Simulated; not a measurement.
# CaMg3Si4O12 (C2): Ca_Si (site 2), q = 0, part 2 of 2

One charge state (0) of a antisite in CaMg3Si4O12 (C2), run in a cell of 80 host atoms with 1 Si taken out and 1 Ca put in.

Plane-wave PAW DFT, PBEsol; relaxation and single points of a defect supercell.

So far: The starting structure; Geometry, PBEsol.

## (2) Geometry, PBEsol (continued)

Level of this step: plane-wave PAW DFT, PBEsol; relaxation of all atoms of a defect supercell.

Step by step:

```tsv
step	energy less that of the first step (eV)	largest force component (eV/Å)
1	0.0000	13.7065
2	-7.2494	6.3520
3	-10.6014	2.4972
4	-11.7395	0.4800
5	-12.0149	0.4992
6	-12.1555	0.3675
7	-12.1993	0.3365
8	-12.1679	0.4451
9	-12.2644	0.1134
10	-12.2717	0.0523
11	-12.2740	0.0306
12	-12.2736	0.0368
13	-12.2748	0.0070
```

Relaxation steps 8, 12 were tried and not accepted.

The atoms that moved most (Å, from the sites as typed, ahead of the random displacement):

```tsv
atom	dx	dy	dz	length
O71	-0.426	0.277	0.593	0.781
O56	-0.091	0.394	-0.328	0.521
O38	0.489	-0.050	0.126	0.507
Ca22	0.062	0.370	0.326	0.497
O75	-0.039	-0.290	0.401	0.497
Si27	-0.163	0.055	0.207	0.269
O70	-0.105	0.125	0.197	0.255
Mg15	0.164	-0.158	-0.085	0.243
```

The largest force component ends at 0.0070 eV/Å, within the tolerance of 0.02 eV/Å. The energy fell by 12.27 eV, counted from the randomly displaced start.

Neighbours of Ca22 at the end:

```tsv
atom	distance (Å)
O56	2.019
O38	2.032
O71	2.199
O74	2.200
O64	2.755
Mg12	3.135
O80	3.151
Si32	3.184
```

## (3) Single point

The relaxed structure is kept and the sampling changed to a 2×2×2 shifted mesh. This run also reports how far each state near the gap is spread.

The sampling is now a 2×2×2 shifted mesh.

q0.point/input.yaml

```yaml
crystal:
  checkpoint: "../q0.relax.run"
  host: checkpoint
basis:
  ecutwfc: 420
  xc_grid: 2
hamiltonian:
  xc: pbesol
kpoints:
  mp_grid: { grid: [2, 2, 2], shift: [0.5, 0.5, 0.5] }
scf:
  occupations: { method: fermi_dirac, width: 0.01 }
  max_iter: 100
output:
  forces: true
  eigenvalues: true
  charged_corrections:
    epsilon: [[2.95, 0.0, 0.03], [0.0, 2.96, 0.0], [0.03, 0.0, 3.03]]
    static_epsilon: [[8.32, 0.0, -0.49], [0.0, 8.02, 0.0], [-0.49, 0.0, 7.21]]
    defect_position: [0.444148, 0.060062, 0.647038]
  eigenstates: { localisation: true }
  populations: true
  band_densities: [{ bands: [v1, v1] }, { bands: [c1, c1] }]
  write_density: true
  write_potential: true
  volumetric_format: npy
checkpoint:
  read: "../q0.relax.run"
  write: "../q0.point.run"
  compress: false
  write_wavefunctions: false
  write_every: 100000
```

On the command line:

```console
$ dft run input.yaml --threads 4 --pin off --max-ram 7536MiB --backend cpu --events-out ev --progress --plain --runs-dir out
```

Numbers of over 12 decimals in the logs are rounded to 6 here.

What it wrote:

```text
[...]
crystal.checkpoint: the structure is that of <dir>, a `relax` run, at its step 13: its result, under pbesol at a charge of 0 e; 80 atoms read, 0 with a starting moment; crystal.structure_sha256 for this input is
[...]
Crystal: 80 atoms, lattice volume = 867.851 Å³
Basis set: ecut = 420 eV, 16945 PW (Γ), exchange–correlation on 144×144×180 points (8 copies of the dense FFT grid, shifted against one another)
Bands: 339, of which v1, the nominal top of the filled ones, is band 259 counted from 1 (258 counted from 0)
Symmetry: 1 space group operations
[...]
k-points: 4 of 8 (time reversal used)
[...]
Stability of the state it starts from, as read at its close in the unpolarized treatment: not read negative (Ritz values of 1 − χ₀K, real part plus size of imaginary part, from 1.1 to 1.1, by its mixing steps under no symmetry)
[...]
iter 1 solved again at ethr=1.82e-5 eV; its pass at ethr=3.10e-3 eV (dr2=9.45e-2 eV) is discarded
[...]
SCF iter  11: F=-68260.627726 eV  HF=-68260.627726 eV  |F-HF|=3.35e-8  |Δ(HF+E_count)|=   3.57e-8  Δρ=1.72e-6  dr2=3.95e-8  ethr=1.93e-11  ⟨swp⟩=10.0  Hψ=8580  notcnv=0
SCF 1 converged in 11 iterations: F = -68260.627726 eV  dr2 = 3.95e-8
[...]
SCF converged after 11 iterations
Free energy (F): -68260.627726 eV
[...]
Internal energy: -68260.618224 eV  (E = F + TS)
E sigma→0 (E₀):  -68260.622975 eV
Entropy (-TS):   -0.009502 eV (-0.119 meV/atom)
Fermi energy:    5.891010 eV
[...]
--- Forces (eV/Å), atoms counted from 1 ---
  atom   1  Ca    -0.00154223     0.01255590    -0.00184014
  atom   2  Ca     0.01162895    -0.00246351     0.02332727
  [... 19 atoms left out ...]
  atom  22  Ca    -0.02814036    -0.03015318     0.04961362
  [... 3 atoms left out ...]
  atom  26  Si    -0.02640729     0.02241201     0.03982035
  atom  27  Si     0.05281973    -0.03388240     0.01664697
  [... 10 atoms left out ...]
  atom  38  O      0.01802881    -0.00008616    -0.06450974
  [... 17 atoms left out ...]
  atom  56  O     -0.01448463    -0.00213230    -0.02265082
  [... 4 atoms left out ...]
  atom  61  O      0.00135847    -0.01952055     0.00489834
  [... 2 atoms left out ...]
  atom  64  O     -0.01014024    -0.02275376     0.00024641
  [... 6 atoms left out ...]
  atom  71  O     -0.03605009     0.00703967    -0.02956730
  [... 2 atoms left out ...]
  atom  74  O      0.02707995    -0.01628006    -0.02547431
  [... 6 atoms left out ...]
  max |Σ_I F_I| component: 1.69e-4 eV/Å
--- Band table (eV) ---
[...]
[... further k-points left out ...]
--- Löwdin populations: 80 sites ---
  site symbol       q [e]
     0     Ca      8.2528
     1     Ca      8.2433
  [... 19 atoms left out ...]
    21     Ca      8.2354
  [... 3 atoms left out ...]
    25     Si      2.4347
    26     Si      2.4313
  [... 10 atoms left out ...]
    37      O      7.0666
  [... 17 atoms left out ...]
    55      O      7.0097
  [... 4 atoms left out ...]
    60      O      6.9908
  [... 2 atoms left out ...]
    63      O      6.9999
  [... 6 atoms left out ...]
    70      O      6.9942
  [... 2 atoms left out ...]
    73      O      6.9669
  [... 6 atoms left out ...]
  spilling = 0.011616 (of n_electrons = 518.000000)
--- Band densities, each state counted as filled ---
  window                                       electrons  max residual (eV)  cut levels
  bands: [v1, v1]                               2.000000             1.8e-9           0
  bands: [c1, c1]                               2.000000             6.5e-8           0
```

Run time: 90 s. Hardware: 4 threads of Intel Xeon Platinum 8175M at 2.50GHz (Skylake/Cascade Lake), shared host; peak memory 5 GiB; 5.4 min of CPU time.

Reading the cycles: dr2 is the Hartree energy of the density residual (eV), the measure of convergence; HF is the Harris–Foulkes estimate of the energy, which meets the free energy F at convergence.

Under PBEsol at a 2×2×2 shifted mesh the largest force component on this structure is 0.06 eV/Å.

States next to the filling edge at the first k-point, on the run's own zero (eigenstates.tsv). The participation number counts the atoms that a state is spread over, of 80; bands count from 0.

```tsv
spin	band	energy (eV)	occupation	participation	largest share on	share
both	253	5.612	2.00	20.4	O53	0.12
both	254	5.627	2.00	22.0	O62	0.10
both	255	5.705	2.00	8.9	O74	0.29
both	256	5.788	2.00	15.0	O56	0.17
both	257	5.817	2.00	9.6	O58	0.27
both	258	5.866	1.85	14.0	O56	0.16
both	259	5.923	0.08	7.2	O56	0.27
both	260	11.025	0.00	63.2	Mg16	0.04
both	261	12.249	0.00	30.6	Mg16	0.11
both	262	12.454	0.00	23.6	Mg13	0.15
both	263	12.668	0.00	15.1	Ca2	0.22
```

Valence electrons by atom (Löwdin), nearest atoms first, with the excess over far atoms of the same element, which can also hold differences between inequivalent host sites (the log counts sites from 0):

```tsv
atom	distance from the centre (Å)	electrons	excess
Ca22	0.50	8.235	-0.008
O74	1.70	6.967	0.018
O56	2.11	7.010	0.061
O38	2.12	7.067	0.118
O71	2.31	6.994	0.046
Si26	2.97	2.435	0.037
Ca1	3.15	8.253	0.010
O64	3.21	7.000	0.051
```

Valence density in the ab plane at fractional z = 0.647, through the centre, with atoms of Mg and Ca and Si and O within 0.45 Å of it. It is the smooth field of the valence electrons, not physical close to the nuclei.

Ten steps, logarithmic in the rise over the least value, from '_' (0.0 e/Å³) to '@' (6.2 e/Å³), each cell a mean:
```
==++++--::::==##@@@@##==::::----::......::==++**++--....::
======--::..--++**##++--..__....::........--======::....::
----::::..__..::----::..________........::----::::......::
::........________....____________....::==**++::..::::::::
::..............__....::::..______....::==**++::--==++++==
--......::::::::::::--====--..____....::::--::::==**%%%%**
==......::------------====--::______..::........==##@@@@##
==..__....------------==----..________..______..--++##%%**
--..____..::----------::::....________________..::==++**++
--::..____..::------::....__........______..::------------
----::..__..::--====--..__..::----::....::--++**++==--..::
++==--::....::==++==--......--======::..::++##%%##**==::--
++++==--....::======--::....--==++==::..::==##%%%%**==--==
======--::::::------::......----==--::....--++****==::::--
::----::::++##**--::::----::::::::::..____..::----::......
__......::##@@@@==--==++++==--::........______..........__
______....++%%##----++##%%**==::....::::::........::----..
..____....::::::..--++##%%##==::....::------::::--==++++--
..______......____::==++**++--::....::----------==++**++==
..__________________..--==++++--....::------::::--==++==--
______________........--**%%%%##==....::----::::------::..
__..______..::--==--::==##@@@@@@**--__..::--====--::....__
::::::::..::==**####++==##@@@@@@**--____::--++++==::..__..
======--::--++%%@@@@##====**####++::____::==****++--....::
```
Columns run along a (10.3 Å), rows up along b (9.6 Å). Atoms in or near the plane, at fractional coordinates: Mg at (0.20, 0.31), Ca at (0.49, 0.08), Si at (0.94, 0.56), Si at (0.30, 0.69), Si at (0.80, 0.18), O at (0.39, 0.24), O at (0.90, 0.69), O at (0.29, 0.98), O at (0.78, 0.45).

Electrostatic potential energy in the ab plane at fractional z = 0.647, through the centre, with atoms of Mg and Ca and Si and O within 0.45 Å of it. With pseudopotentials it is smooth inside the atoms' cores, unlike the true potential.

Values in eV, 13 rows by 16 columns, each cell a mean:
```
  6   9  11   9 -15 -14   9   6   5   9  10   8   5   7  10   7
  3   9  12  12  12  12  12  12  12  11   7  -5  -3   7   8   3
  7  10  12  10   9  10  12  12  12  12   8  -8  -9   6   1   3
 11  12  10  -1 -16  -2   8  11  12  12  11   8   7   7 -22 -18
  6  11   9  -9 -37 -18   7  12  12  12  11  11  11   7 -11 -14
-10   9  11   6  -4   1   9  12  12  12  11  10   6  -1 -33 -39
 -1   9  11   9   8   9  10   9   8  10  11  10 -14 -20 -12 -22
 10  10   5  -6   2  10   9   4   3   9  12  12   7   4   9   8
 12  11   0 -32 -15   7  -2   2   5   9  12  12  11  12  12  12
 11  11   8   1   3   7 -16  -6  10  11  11   6  -1   5   6   9
 11  11  11  11  11  11   5  -3   1   8   8 -12 -36 -17   5  10
 12  11  10  10  11  10  -4 -35 -31   0   7  -5 -28 -15   7  12
 11  11   9   7 -22 -14   1 -26 -27   0   9   9   1   4  10  12
```
Columns run along a (10.3 Å; values clipped at the 3rd and 97th percentile), rows up along b (9.6 Å). Atoms in or near the plane, at fractional coordinates: Mg at (0.20, 0.31), Ca at (0.49, 0.08), Si at (0.94, 0.56), Si at (0.30, 0.69), Si at (0.80, 0.18), O at (0.39, 0.24), O at (0.90, 0.69), O at (0.29, 0.98), O at (0.78, 0.45).

From the caveats of place-levels on the PBEsol run of this state at a 2×2×2 shifted mesh, each cut to its opening words:

- charge 0: its displacements don't fall off away from the defect: farther atoms stand 0.083 Å off the host's places

## (4) What came out

- charge: 0
- total moment: none, the run has no spin polarisation
- energy over the lowest state of this charge, uncorrected: 0.31 eV
- energy gained in the first finished relaxation of this state as set up: 12.27 eV, from the randomly displaced start
- largest displacement from the ideal sites: 0.78 Å
- neighbours of Ca22: O 2.02, O 2.03, O 2.20, O 2.20, O 2.75, Mg 3.14, O 3.15, Si 3.18 Å
- move of Ca22 off its site: 0.50 Å
- states at the filling edge: filled in part

At charge 0 the cell relaxes by 12.27 eV from its start (a figure that depends in part on that start) in its first finished relaxation; after the last one (PBEsol) atoms stand up to 0.78 Å from the ideal sites. place-levels (PBEsol) holds charge 0 at 2 μB (lowest) and 0 μB (0.31 eV over the lowest), and puts (0/−1) at 0.61 eV above the valence top, with a gap of 4.79 eV. Another run of this charge, with another spin or start, lies 0.31 eV lower under PBEsol at a 2×2×2 shifted mesh, so this is not the ground state. The energy fell by 12.275 eV from the randomly displaced start; against the sites as typed, O71 ends farthest off, by 0.78 Å. Under PBEsol at a 2×2×2 shifted mesh, some levels at the filling edge are filled in part, under a smearing of 0.01 eV. Limits: PBEsol makes the gap too small and tends to spread out bound carriers.

[Logs are printed without paths, hosts, clocks, repeated set-up lines and the standing remarks that a program may print on its own settings, such as how far it seeks lower states.]

[Hosts, paths, dates, database ids (printed as entryN), source tags and the programs' standing remarks are cut or masked in the printed files.]

[A defect's name tells the site on which it was built; relaxed atoms can leave that site.]

[For some hosts the program warned that the k-mesh of the response run may be too coarse for force constants and the static dielectric constant; such warnings are not shown here.]
